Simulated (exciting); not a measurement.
# Electron–core-hole interaction in the Zr L₃ spectrum of Li2ZrN2, part 3 of 3

Aim: the Zr L₃ absorption edge of Li2ZrN2 with the electron–hole interaction treated explicitly, and what each term of the kernel does.

exciting sodium; X-ray absorption, core-level Bethe-Salpeter equation, exchange and statically screened direct term, Tamm-Dancoff, all-electron LAPW+lo LDA.

So far. Step 6 (Exchange alone): Maxima (height): 3.2 eV (0.61), 5.8 eV (0.57), 12.0 eV (0.20) and 15.8 eV (0.18). The spectrum is that of the independent-particle run within 1 %. Step 7 (Direct term alone): Maxima (height): -1.4 eV (1.00), 1.8 eV (0.77) and 11.0 eV (0.14). The spectrum is that of the singlet run within 1 %.

## (9) Local-field cutoff

Changed against the first singlet run: cutoff of the screened term (bohr⁻¹) from 3 to 4.

File input.xml:

```
<input>
  <title>Li2ZrN2</title>
  <structure speciespath="." autormt="false" epslat="1.0e-5">
    <crystal>
      <basevect>6.1951013807 0.0000000000 0.0000000000</basevect>
      <basevect>-3.0975506904 5.3651151748 0.0000000000</basevect>
      <basevect>0.0000000000 0.0000000000 10.2684147712</basevect>
    </crystal>
    <species speciesfile="Zr.xml" rmt="2.240">
      <atom coord="0.0000000000 0.0000000000 0.0000000000"/>
    </species>
    <species speciesfile="N.xml" rmt="1.880">
      <atom coord="0.3333333333 0.6666666667 0.2231047700"/>
      <atom coord="0.6666666667 0.3333333333 0.7768952300"/>
    </species>
    <species speciesfile="Li.xml" rmt="1.940">
      <atom coord="0.3333333333 0.6666666667 0.6164267200"/>
      <atom coord="0.6666666667 0.3333333333 0.3835732800"/>
    </species>
  </structure>
  <groundstate do="skip" xctype="LDA_PW" ngridk="5 5 3" rgkmax="7" gmaxvr="14" nempty="8" swidth="0.001" maxscl="100" epsengy="1e-5"/>
  <xs xstype="BSE" ngridk="5 5 2" ngridq="5 5 2" vkloff="0.097 0.273 0.493" rgkmax="7" nempty="29" gqmax="4" lmaxapwwf="5" lmaxemat="3" broad="0.02903" tevout="true">
    <energywindow intv="79.222 80.839" points="439"/>
    <screening screentype="full" nempty="47"/>
    <BSE xas="true" xasspecies="1" xasatom="1" xasedge="L3" bsetype="singlet" nstlxas="1 25"/>
    <qpointset>
      <qpoint>0 0 0</qpoint>
    </qpointset>
    <plan>
      <doonly task="xsgeneigvec"/>
      <doonly task="screen"/>
      <doonly task="scrcoulint"/>
    </plan>
  </xs>
</input>
```

File input.xml for the exchange start (cutoff and plan only):

```
  gqmax="2"
  <plan>
    <doonly task="exccoulint"/>
  </plan>
```

File input.xml for the last start (plan only):

```
  <plan>
    <doonly task="bse"/>
  </plan>
```

Command:

```sh
$ OMP_NUM_THREADS=1 mpirun -n 2 exciting
$ OMP_NUM_THREADS=1 mpirun -n 2 exciting
$ OMP_NUM_THREADS=2 exciting
```

Numbers of over 12 decimals in the logs are rounded to 6 here.

Log:

```text
| EXCITING SODIUM started for task xsgeneigvec ( 301)                          =
One-shot GS runs for BSE calculations
One-shot GS runs for k+qmt/2 grids
Info(xsgeneigvec): Generating eigenvectors for Q-point      1
Info(xsgeneigvec): Generation of eigenvectors finished
| EXCITING SODIUM started for task screen ( 430)                               =
Info(screenlauncher): Calculating screening for unshifted q-grid.
Info(screenlauncher): Number of q points:      10
Info(screenlauncher): lowest (partially)  unoccupied state:     15
[...]
Info(setup_bse_block): Setting up RR part of hamiltonian
Info(setup_bse_block): Singlet spin state
Info(bse): Diagonalizing RR Hamiltonian (TDA)
Info(bse): Invoking Lapack routine ZHEEVR
      5000 eigen solutions found in the interval:
         i1=       1 i2=    5000
Info(bse): Writing excition energies and oscillator strengths to text file.
Info(makespectrum_dist): Making spectrum using formula for coupling with time reversed AR basis.
Info(makespectrum_dist): Using formalism for vanishing momentum transfer.
Info(writederived): Writing quantities derived from the macroscopic dielectric function.
Info(bselauncher): Spectrum finished for iqmt=  1
Info(bselauncher): All done for BSE type singlet
```

Wall time 24 min (2 MPI ranks of Arm Neoverse V1, shared host).

The spectrum differs from the singlet run by 5 % r.m.s. The first bright state moves from -1.46 to -1.40 eV. The kernels miss the short-range part of the Coulomb interaction, its components above their cutoff.

| E (eV) | first run | this run |
| --- | --- | --- |
| -7.0 | 0.03 | 0.03 |
| -6.0 | 0.04 | 0.04 |
| -5.0 | 0.06 | 0.06 |
| -4.0 | 0.10 | 0.10 |
| -3.0 | 0.21 | 0.20 |
| -2.0 | 0.63 | 0.58 |
| -1.0 | 0.86 | 0.87 |
| 0.0 | 0.53 | 0.52 |
| 1.0 | 0.66 | 0.62 |
| 2.0 | 0.75 | 0.76 |
| 3.0 | 0.39 | 0.43 |
| 4.0 | 0.22 | 0.24 |
| 5.0 | 0.14 | 0.15 |
| 6.0 | 0.10 | 0.11 |
| 7.0 | 0.09 | 0.09 |
| 8.0 | 0.09 | 0.10 |
| 9.0 | 0.11 | 0.11 |
| 10.0 | 0.13 | 0.13 |
| 11.0 | 0.14 | 0.14 |
| 12.0 | 0.11 | 0.11 |
| 13.0 | 0.10 | 0.10 |
| 14.0 | 0.11 | 0.12 |
| 15.0 | 0.11 | 0.11 |
| 16.0 | 0.08 | 0.08 |
| 17.0 | 0.06 | 0.06 |
| 18.0 | 0.06 | 0.06 |
| 19.0 | 0.07 | 0.07 |
| 20.0 | 0.07 | 0.07 |
| 21.0 | 0.07 | 0.07 |
| 22.0 | 0.07 | 0.08 |

## (10) A changed run

In this try the input is made faulty on purpose, to show what that does.

Changes to input.xml since step 9:

```diff
@@ -21,3 +21,3 @@
   <groundstate do="skip" xctype="LDA_PW" ngridk="5 5 3" rgkmax="7" gmaxvr="14" nempty="8" swidth="0.001" maxscl="100" epsengy="1e-5"/>
-  <xs xstype="BSE" ngridk="5 5 2" ngridq="5 5 2" vkloff="0.097 0.273 0.493" rgkmax="7" nempty="29" gqmax="4" lmaxapwwf="5" lmaxemat="3" broad="0.02903" tevout="true">
+  <xs xstype="BSE" ngridk="3 3 1" ngridq="3 3 1" vkloff="0 0 0" rgkmax="7" nempty="29" gqmax="3" lmaxapwwf="5" lmaxemat="3" broad="0.02903" tevout="true">
     <energywindow intv="79.222 80.839" points="439"/>
@@ -30,2 +30,5 @@
       <doonly task="xsgeneigvec"/>
+      <doonly task="writepmatxs"/>
+      <doonly task="scrgeneigvec"/>
+      <doonly task="scrwritepmat"/>
       <doonly task="screen"/>
```

File input.xml for the exchange start (cutoff and plan only):

```
  gqmax="2"
  <plan>
    <doonly task="exccoulint"/>
  </plan>
```

File input.xml for the last start (plan only):

```
  <plan>
    <doonly task="bse"/>
  </plan>
```

Log:

```text
| EXCITING SODIUM started for task xsgeneigvec ( 301)                          =
One-shot GS runs for BSE calculations
One-shot GS runs for k+qmt/2 grids
Info(xsgeneigvec): Generating eigenvectors for Q-point      1
Info(xsgeneigvec): Generation of eigenvectors finished
| EXCITING SODIUM started for task writepmatxs ( 320)                          =
Info(writepmatxs): Momentum matrix elements finished
| EXCITING SODIUM started for task scrgeneigvec ( 401)                         =
One-shot GS runs for BSE calculations
One-shot GS runs for k+qmt/2 grids
[...]
Info(setup_bse_block): Setting up RR part of hamiltonian
Info(setup_bse_block): Singlet spin state
Info(bse): Diagonalizing RR Hamiltonian (TDA)
Info(bse): Invoking Lapack routine ZHEEVR
       900 eigen solutions found in the interval:
         i1=       1 i2=     900
Info(bse): Writing excition energies and oscillator strengths to text file.
Info(makespectrum_dist): Making spectrum using formula for coupling with time reversed AR basis.
Info(makespectrum_dist): Using formalism for vanishing momentum transfer.
Info(writederived): Writing quantities derived from the macroscopic dielectric function.
Info(bselauncher): Spectrum finished for iqmt=  1
Info(bselauncher): All done for BSE type singlet
```

Wall time 2 min (2 MPI ranks).

The input has a fault: a coarse mesh through the zone centre samples only symmetric points. In all it changes the k mesh from 5×5×2 to 3×3×1 and mesh offset from shifted to 0 0 0. The spectrum differs from the singlet run by 10 % r.m.s. The first bright state moves from -1.46 to -1.56 eV. The lowest bare transition of this run lies at 0.35 eV, against 0.00. A coarse mesh samples few band energies, and it inflates the long-range part of the attraction. Symmetric points repeat the same band energies.

| E (eV) | first run | this run |
| --- | --- | --- |
| -7.0 | 0.03 | 0.03 |
| -6.0 | 0.04 | 0.04 |
| -5.0 | 0.06 | 0.06 |
| -4.0 | 0.10 | 0.11 |
| -3.0 | 0.21 | 0.23 |
| -2.0 | 0.63 | 0.70 |
| -1.0 | 0.86 | 0.80 |
| 0.0 | 0.53 | 0.54 |
| 1.0 | 0.66 | 0.65 |
| 2.0 | 0.75 | 0.72 |
| 3.0 | 0.39 | 0.46 |
| 4.0 | 0.22 | 0.21 |
| 5.0 | 0.14 | 0.12 |
| 6.0 | 0.10 | 0.08 |
| 7.0 | 0.09 | 0.07 |
| 8.0 | 0.09 | 0.09 |
| 9.0 | 0.11 | 0.12 |
| 10.0 | 0.13 | 0.16 |
| 11.0 | 0.14 | 0.13 |
| 12.0 | 0.11 | 0.12 |
| 13.0 | 0.10 | 0.10 |
| 14.0 | 0.11 | 0.08 |
| 15.0 | 0.11 | 0.10 |
| 16.0 | 0.08 | 0.07 |
| 17.0 | 0.06 | 0.05 |
| 18.0 | 0.06 | 0.05 |
| 19.0 | 0.07 | 0.06 |
| 20.0 | 0.07 | 0.04 |
| 21.0 | 0.07 | 0.04 |
| 22.0 | 0.07 | 0.09 |

## (11) From independent particles to the full kernel

| level | curve passes 0.15 (eV) | highest maximum (eV) | its height |
| --- | --- | --- | --- |
| IP | -0.3 | 3.2 | 0.61 |
| RPA | -0.3 | 3.2 | 0.61 |
| direct only | -3.4 | -1.4 | 1.00 |
| singlet | -3.4 | -1.4 | 1.00 |

| E (eV) | IP | RPA | direct only | singlet |
| --- | --- | --- | --- | --- |
| -7.0 | 0.01 | 0.01 | 0.03 | 0.03 |
| -6.0 | 0.01 | 0.01 | 0.04 | 0.04 |
| -5.0 | 0.02 | 0.02 | 0.06 | 0.06 |
| -4.0 | 0.02 | 0.02 | 0.10 | 0.10 |
| -3.0 | 0.03 | 0.03 | 0.21 | 0.21 |
| -2.0 | 0.05 | 0.05 | 0.64 | 0.63 |
| -1.0 | 0.09 | 0.09 | 0.86 | 0.86 |
| 0.0 | 0.20 | 0.20 | 0.53 | 0.53 |
| 1.0 | 0.37 | 0.37 | 0.66 | 0.66 |
| 2.0 | 0.49 | 0.48 | 0.75 | 0.75 |
| 3.0 | 0.60 | 0.60 | 0.39 | 0.39 |
| 4.0 | 0.50 | 0.50 | 0.22 | 0.22 |
| 5.0 | 0.51 | 0.51 | 0.14 | 0.14 |
| 6.0 | 0.55 | 0.55 | 0.10 | 0.10 |
| 7.0 | 0.34 | 0.35 | 0.09 | 0.09 |
| 8.0 | 0.23 | 0.23 | 0.09 | 0.09 |
| 9.0 | 0.19 | 0.19 | 0.11 | 0.11 |
| 10.0 | 0.18 | 0.18 | 0.13 | 0.13 |
| 11.0 | 0.17 | 0.17 | 0.14 | 0.14 |
| 12.0 | 0.20 | 0.20 | 0.11 | 0.11 |
| 13.0 | 0.17 | 0.17 | 0.10 | 0.10 |
| 14.0 | 0.14 | 0.14 | 0.11 | 0.11 |
| 15.0 | 0.16 | 0.16 | 0.11 | 0.11 |
| 16.0 | 0.17 | 0.17 | 0.08 | 0.08 |
| 17.0 | 0.12 | 0.12 | 0.06 | 0.06 |
| 18.0 | 0.09 | 0.09 | 0.06 | 0.06 |
| 19.0 | 0.09 | 0.09 | 0.07 | 0.07 |
| 20.0 | 0.10 | 0.10 | 0.07 | 0.07 |
| 21.0 | 0.11 | 0.11 | 0.07 | 0.07 |
| 22.0 | 0.12 | 0.12 | 0.07 | 0.07 |

## (12) Results

```json
{
 "absorber and edge": "Zr L₃, atom 1",
 "surroundings": "6 N at 2.25 Å (octahedral, site symmetry -3m)",
 "first bright state": "-1.46 eV from the Kohn–Sham onset, on this mesh",
 "highest maximum": "-1.4 eV",
 "cost of the BSE run": "15 min on 2 MPI ranks of Arm Neoverse V1, shared host; the last task ran on as many threads"
}
```

Is a core exciton bound? Yes on this mesh: the first bright state (over 5 % of the brightest) lies at -1.46 eV from the Kohn–Sham onset. Changing the half width (eV) from 0.79 to 2.37 alters the spectrum by 38 % r.m.s. Changing the cutoff of the screened term (bohr⁻¹) from 3 to 4 alters the spectrum by 5 % r.m.s. Exchange alone changes the independent-particle spectrum by 0.1 % r.m.s. Leaving exchange out of the full kernel changes the spectrum by 0.1 % r.m.s. A mesh of 50 points doesn't converge binding energies, and fine structure above the first lines is partly noise of the mesh. Exchange and the short-range direct term aren't converged in the kernel cutoff. The zero comes from the shifted mesh, which comes near the band minimum without meeting it. The conduction states carry no spin here, so the exchange coupling to the spinor core hole is only partly held. This core level is treated alone, with no coupling to its spin–orbit partner. The Kohn–Sham onset, 2168 eV, is no photon energy (tabulated edge of the element: 2223 eV): the scale needs a rigid shift. Bands and screening come from semilocal DFT, whose small gap overscreens. Vibrations and energy-dependent lifetimes are left out. The structure is a Materials Project entry, computed there, and may be a hypothetical form.

[Banner, clock and machine lines of the logs are left out without a mark of their own.]

[Logs are printed without paths, hosts, clocks, repeated set-up lines and the standing remarks that a program may print on its own settings, such as how far it seeks lower states.]

[Hosts, paths, dates, database ids (printed as entryN), source tags and the programs' standing remarks are cut or masked in the printed files.]
